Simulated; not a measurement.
## AlPt with Au on a Pt site: unfolded bands

Aim: the bands of AlPt with Au on a Pt site unfolded onto the small cell's zone, to see what the defect does to them. Spin–orbit coupling is left out of the bands throughout.

Program: an electronic-structure code. Level of theory: DFT, LDA, plane-wave PAW, default files, scalar-relativistic. Results are calculated unless marked as measured.

## (1) The host crystal

The structure is cubic, space group Pm-3m (No. 221). The conventional cell has a = 3.092 Å, b = 3.092 Å, c = 3.092 Å, α = 90.00°, β = 90.00°, γ = 90.00°. Nearest to Pt lie 8 Al at 2.68 Å. Nearest to Al lie 8 Pt at 2.68 Å. Farther neighbours are not listed.

Coordinates:

```cif
data_structure
_symmetry_space_group_name_H-M 'P 1'
_symmetry_Int_Tables_number 1
_cell_length_a 3.0915
_cell_length_b 3.0915
_cell_length_c 3.0915
_cell_angle_alpha 90.000
_cell_angle_beta 90.000
_cell_angle_gamma 90.000
_cell_volume 29.55
loop_
_atom_site_label
_atom_site_type_symbol
_atom_site_fract_x
_atom_site_fract_y
_atom_site_fract_z
_atom_site_occupancy
Pt1 Pt 0.50000 0.50000 0.50000 1
Al2 Al 0.00000 0.00000 0.00000 1
```

## (2) The host crystal

The perfect host is the reference for the supercell.

input.yaml

```yaml
crystal:
  lattice:
    - [3.091546, 0.0, 0.0]
    - [0.0, 3.091546, 0.0]
    - [0.0, 0.0, 3.091546]
  atoms:
    - { symbol: Pt, position: [0.5, 0.5, 0.5] }
    - { symbol: Al, position: [0.0, 0.0, 0.0] }
kpoints:
  mp_grid: { grid: [12, 12, 12] }
  band_path:
    path:
      - [[0.0, 0.0, 0.0], [0.0, 0.5, 0.0], [0.5, 0.5, 0.0], [0.0, 0.0, 0.0], [0.5, 0.5, 0.5], [0.0, 0.5, 0.0]]
      - [[0.5, 0.5, 0.5], [0.5, 0.5, 0.0]]
    npoints: 11
scf:
  occupations: { method: fermi_dirac, width: 0.05 }
  n_extra_bands: 12
hamiltonian:
  xc: lda
  pseudopotentials: { kind: paw }
output:
  forces: true
  stress: true
  dos:
    projected: true
    de: 0.05
    e_range: [-30, 12]
    nscf_kmesh: { grid: [18, 18, 18] }
  fatbands: true
```

On the command line:

```bash
$ dft run input.yaml --threads 4 --pin off --max-ram 12288MiB --backend cpu --events-out ev --progress --plain --runs-dir out
```

Numbers of over 12 decimals in the logs are rounded to 6 here.

What it wrote:

```text
scf.n_extra_bands = 12 over 11 filled bands (N_el = 21.0): the run solves 23 bands
Engine: dft, x86_64-unknown-linux-gnu
Pseudopotentials: kind: paw
Pseudopotential: Pt, paw, valence charge 18, recommended cutoff 420 eV (normal), Pt.paw
Pseudopotential: Al, paw, valence charge 3, recommended cutoff 420 eV (normal), Al.paw
Functional definition: SPW92
  exchange = slater_x
  correlation = pw_c
Crystal: 2 atoms, lattice volume = 29.548 Å³
Basis set: ecut = 420 eV, 587 PW (Γ)
Bands: 23, of which v1, the nominal top of the filled ones, is band 11 counted from 1 (10 counted from 0)
Symmetry: 48 space group operations
Space group: Pm-3m (ITA 221), of the structure as read, at distance tolerance 3.1e-5 Å
k-points: 84 of 1728
Non-local potential: Pt, projectors of the file, l = 0: 3, l = 1: 2, l = 2: 2, l = 3: 1
Non-local potential: Al, projectors of the file, l = 0: 2, l = 1: 2, l = 2: 1
PAW form: soft (Blöchl's): semilocal exchange-correlation on the pseudo side does not see the compensation charge
PAW frozen core: Pt, regenerated for the run's functional, and the local potential with it (the file was generated under x = pbe(κ = 0.804, μ = 0.219515), c = pbe(β = 0.066725))
PAW frozen core: Al, regenerated for the run's functional, and the local potential with it (the file was generated under x = pbe(κ = 0.804, μ = 0.219515), c = pbe(β = 0.066725))
PAW one-centre angular grid: Pt, 590 points (default); XC on 64 Gauss nodes
PAW one-centre angular grid: Al, 110 points (default); XC on 64 Gauss nodes
Initial density: superposition of atomic densities (neutral atoms: chi_scale 0, normalization atom), corrected by the library's trained network
Initial wavefunctions: pseudopotential atomic-orbital guess
Functional: x = slater, c = lda
SCF iter   1: F=—  HF=-12759.727806 eV  |F-HF|=—  |Δ(HF+E_count)|=         —  Δρ=4.09e-3  dr2=1.67e-3  ethr=1.77e-3  ⟨swp⟩=5.3  Hψ=8950  notcnv=0  defer=132
preconditioner: auto → none  [metal: Δε(μ)=0.103 eV  Ē_g=17.881 eV  σ=0.050 eV  W_gap=0.45  n_scr=6 (ndim 8)  ℏωp=24.6 eV  f_vac=0.000  D(μ)=0.62/eV (n_scr^D=0)  sad-step TF]
SCF iter   2: F=—  HF=-12759.728365 eV  |F-HF|=—  |Δ(HF+E_count)|=   5.59e-4  Δρ=2.38e-3  dr2=7.88e-4  ethr=7.97e-6  ⟨swp⟩=2.1  Hψ=3027  notcnv=0  defer=260
SCF iter   3: F=—  HF=-12759.728263 eV  |F-HF|=—  |Δ(HF+E_count)|=   1.02e-4  Δρ=2.80e-4  dr2=1.26e-5  ethr=3.75e-6  ⟨swp⟩=1.2  Hψ=1652  notcnv=0  defer=260
SCF iter   4: F=—  HF=-12759.728255 eV  |F-HF|=—  |Δ(HF+E_count)|=   8.13e-6  Δρ=1.17e-4  dr2=3.79e-6  ethr=5.99e-8  ⟨swp⟩=2.0  Hψ=2326  notcnv=0  defer=260
iter 5 did not close the SCF: its close was put off for the readings that it lacked (scf_convergence_deferred on its scf_iter line)
SCF iter   5: F=-12759.728254 eV  HF=-12759.728254 eV  |F-HF|=1.01e-8  |Δ(HF+E_count)|=   1.09e-6  Δρ=1.37e-5  dr2=1.84e-8  ethr=1.81e-8  ⟨swp⟩=2.5  Hψ=2131  notcnv=0  defer=260
SCF iter   6: F=-12759.728254 eV  HF=-12759.728254 eV  |F-HF|=1.82e-10  |Δ(HF+E_count)|=   7.63e-9  Δρ=2.19e-6  dr2=3.68e-10  ethr=8.75e-11  ⟨swp⟩=5.9  Hψ=8156  notcnv=0
SCF 1 converged in 6 iterations: F = -12759.728254 eV  dr2 = 3.68e-10
  greatest PAW one-centre occupation: 1.000 electrons in one spin orbital (limit 2), on the Pt atom at site 0 (counted from 0), in its partial waves of l = 0
NSCF: frozen V_eff on 68 k-points
NSCF: frozen V_eff on 220 k-points
SCF converged after 6 iterations
Free energy (F): -12759.728254 eV
Harris-Foulkes:  -12759.728254 eV  (|F-HF|=1.82e-10)
Internal energy: -12759.723147 eV  (E = F + TS)
E sigma→0 (E₀):  -12759.725700 eV
Entropy (-TS):   -0.005107 eV (-2.553 meV/atom)
Fermi energy:    16.601832 eV
--- Per-component energies (eV) ---
  E_band       = -226.255289
  E_kinetic    = 664.959184
  E_local      = -2160.228889  (includes V_loc(G=0)·N_el)
  E_nonlocal   = 216.387944
  E_hartree    = 843.248185
  E_xc         = -301.424369
  E_vxc        = -334.322275  (∫ρ·V_xc dr)
  E_paw        = -9621.115893  (= ΣΔE_a)
  E_vpaw       = -299.547115  (= ΣTr[D̂ρ^β])
  E_aug_tail   = 0.000173  (compensation charges beyond the density's cutoff)
  E_ewald      = -2402.069067
  E_core_change = 0.519586  (= ΣΔE_core)
  E_smearing   = -0.005107  (= −TS)
  E_closure    = -0.000000  (closes the sum)
  Σ components = -12759.728254   (vs F -12759.728254, Δ=0.00e0)
--- Forces (eV/Å), atoms counted from 1 ---
  atom   1  Pt     0.00000000    -0.00000000    -0.00000000
  atom   2  Al    -0.00000000     0.00000000     0.00000000
  max |Σ_I F_I| component: 2.23e-29 eV/Å
--- Stress (GPa, compression-positive) ---
       -9.764784       0.000000       0.000000
       -0.000000      -9.764784       0.000000
        0.000000       0.000000      -9.764784
  P = ⅓ Tr σ = -9.7648 GPa (-97.648 kbar)
--- Band table (eV; the first three rows and the last of 84) ---
  k-point 0: bands = [... 7 lower, 13.9804, 13.9804, 13.9804, 20.4344, 20.4344, 20.4344, 25.6653, 25.6653, ... 8 higher]
  k-point 1: bands = [... 7 lower, 13.8565, 13.8565, 13.9932, 19.6859, 20.6644, 20.6644, 25.4287, 25.8478, ... 8 higher]
  k-point 2: bands = [... 7 lower, 13.5478, 13.5478, 14.0285, 18.2647, 21.2914, 21.2914, 24.8293, 26.0067, ... 8 higher]
  k-point 83: bands = [... 7 lower, 15.2827, 15.2827, 17.1080, 18.4107, 18.4107, 18.4107, 21.2861, 22.6176, ... 8 higher]
```

Wall time 7.8 s (4 threads of AMD EPYC 9R14 (Zen 4), shared host); peak memory 0.47 GiB; 7.4 s of CPU time.

Numbers from this step:

* free energy: -12759.7283 eV
* energy at zero smearing: -12759.7257 eV
* smearing term TS: 0.005107 eV
* Fermi energy: 16.60 eV
* symmetry operations: 48
* pressure: -9.765 GPa
* zero of energy: Fermi level
* share of occupied states in no projected shell: 0.0107 of the occupied states in the window
* DOS at the Fermi level: 0.6879 states/eV/cell

The electronic bands at the labelled points (eV, zero at the Fermi level; # counts the bands kept):

```csv
point,#3,#4,#5,#6,#7,#8,#9,#10
Γ,-5.57,-2.62,-2.62,-2.62,3.83,3.83,3.83,9.06
0.45 of the way,-5.33,-3.32,-3.32,-2.54,0.68,5.32,5.32,7.69
X,-4.99,-4.04,-4.04,-2.42,-0.92,6.19,8.54,8.54
0.45 of the way,-4.52,-3.90,-3.72,-3.03,-0.92,4.50,5.20,9.12
M,-3.69,-3.69,-3.06,-3.06,-1.40,0.93,3.32,8.32
0.45 of the way,-4.59,-4.10,-3.43,-3.25,0.84,2.03,7.06,7.61
Γ,-5.57,-2.62,-2.62,-2.62,3.83,3.83,3.83,9.06
0.55 of the way,-5.09,-3.96,-3.62,-3.62,2.80,2.80,2.89,7.51
R,-6.39,-1.32,-1.32,0.51,1.81,1.81,1.81,4.68
0.55 of the way,-5.20,-4.02,-3.64,-2.03,-0.79,4.70,5.72,5.99
X,-4.99,-4.04,-4.04,-2.42,-0.92,6.19,8.54,8.54
jump to R,-6.39,-1.32,-1.32,0.51,1.81,1.81,1.81,4.68
0.45 of the way,-5.72,-3.64,-1.35,-0.12,-0.12,1.15,1.86,6.38
M,-3.69,-3.69,-3.06,-3.06,-1.40,0.93,3.32,8.32
```

Of the projections kept (Pt s, Pt d, Al s, Al p, not projected), the largest for each band there; the rest of the weight can lie on other orbitals:

```csv
point,#3,#4,#5,#6,#7,#8,#9,#10
Γ,Pt d 0.99,Pt d 1.00,Pt d 1.00,Pt d 1.00,Al p 0.95,Al p 0.95,Al p 0.95,not projected 0.99
X,Pt d 1.00,Pt d 0.93,Pt d 0.93,Pt d 1.00,Pt d 0.79,not projected 1.00,not projected 1.00,not projected 1.00
M,Pt d 0.99,Pt d 0.99,Al p 0.96,Al p 0.96,Pt d 1.00,Pt s 0.72,Al s 0.72,Al p 0.98
Γ,Pt d 0.99,Pt d 1.00,Pt d 1.00,Pt d 1.00,Al p 0.95,Al p 0.95,Al p 0.95,not projected 0.99
R,Pt d 0.77,Pt d 1.00,Pt d 1.00,Al s 1.00,not projected 1.00,not projected 1.00,not projected 1.00,Pt s 1.00
X,Pt d 1.00,Pt d 0.93,Pt d 0.93,Pt d 1.00,Pt d 0.79,not projected 1.00,not projected 1.00,not projected 1.00
```

Maxima picked by a test of local sharpness, so broad peaks and shoulders can be missing; peaks within 0.45 eV of a curve's cut are left out. Valence peaks, by row:

| photon energy (eV) | binding energy (eV) | height (% of the maximum within 13 eV) | main shell | its share (%) |
| --- | --- | --- | --- | --- |
| 21.2 | 7.25 | 17.01 | Pt 5d | 93.04 |
| 21.2 | 4.95 | 58.87 | Pt 5d | 99.28 |
| 21.2 | 3.95 | 87.27 | Pt 5d | 99.43 |
| 21.2 | 3.4 | 100 | Pt 5d | 99.42 |
| 21.2 | 0.8 | 34.03 | Pt 5d | 98.44 |
| 100 | 7.3 | 19.92 | Pt 5d | 77.24 |
| 100 | 4.95 | 59.85 | Pt 5d | 95.25 |
| 100 | 3.95 | 87.56 | Pt 5d | 96.67 |
| 100 | 3.4 | 100 | Pt 5d | 96.97 |
| 100 | 0.8 | 35.56 | Pt 5d | 91.88 |
| 150 | 7.35 | 28.74 | Pt 5d | 49.8 |
| 150 | 5.3 | 62.41 | Pt 5d | 83.01 |
| 150 | 3.95 | 88.08 | Pt 5d | 90.19 |
| 150 | 3.45 | 100 | Pt 5d | 90.98 |
| 150 | 0.8 | 39.39 | Pt 5d | 77.85 |
| 1487 | 7.25 | 17.75 | Pt 5d | 88.97 |
| 1487 | 4.95 | 58.89 | Pt 5d | 99.03 |
| 1487 | 3.95 | 87.31 | Pt 5d | 99.16 |
| 1487 | 3.4 | 100 | Pt 5d | 99.2 |
| 1487 | 0.8 | 34.44 | Pt 5d | 97.07 |
| 9252 | 7.3 | 18.28 | Pt 5d | 85.08 |
| 9252 | 4.95 | 58.59 | Pt 5d | 98.35 |
| 9252 | 3.45 | 100 | Pt 5d | 97.98 |
| 9252 | 0.8 | 35.83 | Pt 5d | 92.19 |

The spectra weight each projected shell by its atomic cross section (Dirac–Hartree–Slater) and angular factor, for linear light with the analyser at 0° from the polarisation. Broadening, on top of any smearing of the DOS itself: a Gaussian of 0.1 eV and a Lorentzian of 0.1 eV plus 0.08 times the binding energy (full widths), Fermi edge at 300 K. Curves are cut 10 eV under the photon energy, above any shell that the free atom's threshold puts out of reach, or at the lower edge of the window: 11.2 eV at 21.2 eV, 13 eV at 100 eV, 13 eV at 150 eV, 13 eV at 1486.7 eV and 13 eV at 9251.7 eV. Dipole terms alone, which is rough above 3 keV; no background, satellites or final-state effects.

How the area divides among the shells (%):

```
shell  21.2 eV  100 eV  150 eV  1486.7 eV  9251.7 eV
Pt 6s      0.2     0.3     1.4        1.1        4.7
Pt 5d     98.0    91.2    76.2       96.6       93.4
Al 3s      1.2     3.2     9.2        1.8        1.5
Al 3p      0.3     5.2    13.3        0.3        0.0
```

At this lattice the functional leaves a pressure of -9.8 GPa, which narrows the bands against the functional's own equilibrium. At the Fermi level the DOS is 0.69 states/eV a cell, and on the broadened curves Pt 5d holds 42 % of the total there.

## (3) Relaxing the atoms

System of this step: Al8Pt7Au. The cell holds 16 atoms: 7 Pt, 1 Au and 8 Al. Cell: a = 6.183 Å, b = 6.183 Å, c = 6.183 Å, α = 90.0°, β = 90.0°, γ = 90.0°. It derives from AlPt. How the cell was made: dopant; site: Pt; dopant: Au. Nearest the centre at fractional (0.750, 0.250, 0.250): Au5 at 0.00 Å, Al14 at 2.68 Å, Al15 at 2.68 Å, Al16 at 2.68 Å, Al13 at 2.68 Å, Al10 at 2.68 Å, Al11 at 2.68 Å, Al12 at 2.68 Å.

Atoms near a foreign or missing neighbour move off the ideal sites, so they are relaxed first.

input.yaml

```yaml
crystal:
  lattice:
    - [6.183092, 0.0, 0.0]
    - [0.0, 6.183092, 0.0]
    - [0.0, 0.0, 6.183092]
  atoms:
    - { symbol: Pt, position: [0.25, 0.25, 0.25] }
    - { symbol: Pt, position: [0.25, 0.25, 0.75] }
    - { symbol: Pt, position: [0.25, 0.75, 0.25] }
    - { symbol: Pt, position: [0.25, 0.75, 0.75] }
    - { symbol: Au, position: [0.75, 0.25, 0.25] }
    - { symbol: Pt, position: [0.75, 0.25, 0.75] }
    - { symbol: Pt, position: [0.75, 0.75, 0.25] }
    - { symbol: Pt, position: [0.75, 0.75, 0.75] }
    - { symbol: Al, position: [0.0, 0.0, 0.0] }
    - { symbol: Al, position: [0.0, 0.0, 0.5] }
    - { symbol: Al, position: [0.0, 0.5, 0.0] }
    - { symbol: Al, position: [0.0, 0.5, 0.5] }
    - { symbol: Al, position: [0.5, 0.0, 0.0] }
    - { symbol: Al, position: [0.5, 0.0, 0.5] }
    - { symbol: Al, position: [0.5, 0.5, 0.0] }
    - { symbol: Al, position: [0.5, 0.5, 0.5] }
kpoints:
  mp_grid: { grid: [6, 6, 6] }
scf:
  occupations: { method: fermi_dirac, width: 0.05 }
  n_extra_bands: 18
hamiltonian:
  xc: lda
  pseudopotentials: { kind: paw }
output:
  forces: true
relax:
  f_tol: 0.04
  max_steps: 40
```

What it wrote:

```text
[...]
Crystal: 16 atoms, lattice volume = 236.383 Å³
Basis set: ecut = 420 eV, 4625 PW (Γ)
Bands: 103, of which v1, the nominal top of the filled ones, is band 85 counted from 1 (84 counted from 0)
Symmetry: 48 space group operations
[...]
k-points: 20 of 216
[...]
SCF iter   1: F=—  HF=-102696.670051 eV  |F-HF|=—  |Δ(HF+E_count)|=         —  Δρ=4.63e-3  dr2=4.47e-2  ethr=1.77e-3  ⟨swp⟩=5.5  Hψ=7613  notcnv=0  defer=54
[...]
SCF iter   6: F=-102696.663744 eV  HF=-102696.663745 eV  |F-HF|=1.14e-6  |Δ(HF+E_count)|=   3.02e-6  Δρ=1.98e-5  dr2=1.51e-6  ethr=1.20e-8  ⟨swp⟩=2.0  Hψ=5940  notcnv=0
SCF 1 converged in 6 iterations: F = -102696.663744 eV  dr2 = 1.51e-6
[...]
relax step   1: F+E_penalty+E_count = -102696.66374398 eV  Δ(F+E_penalty+E_count) = +0.000e0 eV  max|allowed force component| = 2.003e-1 eV/Å  Δτ_max = 0.0000 Å  (6 SCF iters, dr2 threshold 4.00e-5 eV, accepted)
[...]
iter 1 solved again at ethr=3.11e-5 eV; its pass at ethr=3.10e-3 eV (dr2=5.25e-2 eV) is discarded
[...]
SCF iter   6: F=-102696.708869 eV  HF=-102696.708869 eV  |F-HF|=3.30e-7  |Δ(HF+E_count)|=   1.03e-6  Δρ=1.34e-5  dr2=4.92e-7  ethr=1.48e-9  ⟨swp⟩=4.0  Hψ=5875  notcnv=0
SCF 2 converged in 6 iterations: F = -102696.708869 eV  dr2 = 4.92e-7
[...]
relax step   2: F+E_penalty+E_count = -102696.70886878 eV  Δ(F+E_penalty+E_count) = -4.512e-2 eV  max|allowed force component| = 3.552e-2 eV/Å  Δτ_max = 0.0394 Å  (6 SCF iters, dr2 threshold 2.51e-6 eV, accepted)
[...]
SCF iter   3: F=-102696.708869 eV  HF=-102696.708869 eV  |F-HF|=2.72e-8  |Δ(HF+E_count)|=   2.11e-8  Δρ=2.96e-6  dr2=3.93e-8  ethr=5.92e-11  ⟨swp⟩=3.0  Hψ=5492  notcnv=0
SCF 3 converged in 3 iterations: F = -102696.708869 eV  dr2 = 3.93e-8
relax step   3: F+E_penalty+E_count = -102696.70886900 eV  Δ(F+E_penalty+E_count) = -2.199e-7 eV  max|allowed force component| = 3.555e-2 eV/Å  Δτ_max = 0.0000 Å  (3 SCF iters, accepted)
SCF converged after 3 iterations
Free energy (F): -102696.708869 eV
[...]
Internal energy: -102696.670045 eV  (E = F + TS)
E sigma→0 (E₀):  -102696.689457 eV
Entropy (-TS):   -0.038824 eV (-2.427 meV/atom)
Fermi energy:    16.767504 eV
[...]
--- Forces (eV/Å), atoms counted from 1 ---
  atom   1  Pt    -0.00000000     0.00000000    -0.00000000
  atom   2  Pt    -0.00000000     0.00000000    -0.00000000
  atom   3  Pt    -0.00000000    -0.00000000    -0.00000000
  atom   4  Pt     0.00000000    -0.00000000    -0.00000000
  atom   5  Au    -0.00000000     0.00000000     0.00000000
  atom   6  Pt     0.00000000     0.00000000    -0.00000000
  atom   7  Pt    -0.00000000    -0.00000000    -0.00000000
  atom   8  Pt     0.00000000     0.00000000     0.00000000
  atom   9  Al    -0.03555312     0.03555312     0.03555312
  atom  10  Al    -0.03555312     0.03555312    -0.03555312
  atom  11  Al    -0.03555312    -0.03555312     0.03555312
  atom  12  Al    -0.03555312    -0.03555312    -0.03555312
  atom  13  Al     0.03555312     0.03555312     0.03555312
  atom  14  Al     0.03555312     0.03555312    -0.03555312
  atom  15  Al     0.03555312    -0.03555312     0.03555312
  atom  16  Al     0.03555312    -0.03555312    -0.03555312
  max |Σ_I F_I| component: 5.55e-17 eV/Å
--- Relaxed structure (3 steps of the walk, 3 accepted, 0 SCFs on fresh bases) ---
  F+E_penalty+E_count = -102696.70886900 eV   max|allowed force component| = 3.555e-2 eV/Å
  atoms:
    - { symbol: Pt, position: [0.25, 0.25, 0.25] }
    - { symbol: Pt, position: [0.25, 0.25, 0.750000] }
    - { symbol: Pt, position: [0.25, 0.750000, 0.25] }
    - { symbol: Pt, position: [0.25, 0.750000, 0.750000] }
    - { symbol: Au, position: [0.750000, 0.25, 0.25] }
    - { symbol: Pt, position: [0.750000, 0.25, 0.750000] }
    - { symbol: Pt, position: [0.750000, 0.750000, 0.25] }
    - { symbol: Pt, position: [0.750000, 0.750000, 0.750000] }
    - { symbol: Al, position: [0.00367935, -0.00367935, -0.00367935] }
    - { symbol: Al, position: [0.00367935, -0.00367935, 0.503679] }
    - { symbol: Al, position: [0.00367935, 0.503679, -0.00367935] }
    - { symbol: Al, position: [0.00367935, 0.503679, 0.503679] }
    - { symbol: Al, position: [0.496321, -0.00367935, -0.00367935] }
    - { symbol: Al, position: [0.496321, -0.00367935, 0.503679] }
    - { symbol: Al, position: [0.496321, 0.503679, -0.00367935] }
    - { symbol: Al, position: [0.496321, 0.503679, 0.503679] }
```

It took 9.6 s on 4 threads; peak memory 1.1 GiB.

This run has no spin polarisation although its electron count is odd.

The steps of the relaxation:

```csv
step,energy less that of the first step (eV),largest force component (eV/Å)
1,0.0000,0.2003
2,-0.0451,0.0355
3,-0.0451,0.0356
```

The run keeps the 48 symmetry operations that it works with, so distortions that break them were not tested.

The atoms that moved most (Å):

| atom | dx | dy | dz | length |
| --- | --- | --- | --- | --- |
| Al13 | -0.023 | -0.023 | -0.023 | 0.039 |
| Al9 | 0.023 | -0.023 | -0.023 | 0.039 |
| Al15 | -0.023 | 0.023 | -0.023 | 0.039 |
| Al14 | -0.023 | -0.023 | 0.023 | 0.039 |
| Al11 | 0.023 | 0.023 | -0.023 | 0.039 |
| Al10 | 0.023 | -0.023 | 0.023 | 0.039 |
| Al16 | -0.023 | 0.023 | 0.023 | 0.039 |
| Al12 | 0.023 | 0.023 | 0.023 | 0.039 |

This step gave:

- free energy: -102696.7089 eV
- energy at zero smearing: -102696.6895 eV
- smearing term TS: 0.03882 eV
- Fermi energy: 16.77 eV

The relaxation ends 2.8 meV an atom lower, with a largest force component of 0.036 eV/Å.

[end of part 1 of 3]

[Logs are printed without paths, hosts, clocks, repeated set-up lines and the standing remarks that a program may print on its own settings, such as how far it seeks lower states.]

[Hosts, paths, dates, database ids (printed as entryN), source tags and the programs' standing remarks are cut or masked in the printed files.]

[Maps of the electrostatic potential energy from the program leave out the sawtooth potential of an applied field or a dipole correction, so their vacuum need not be flat; work functions include it.]
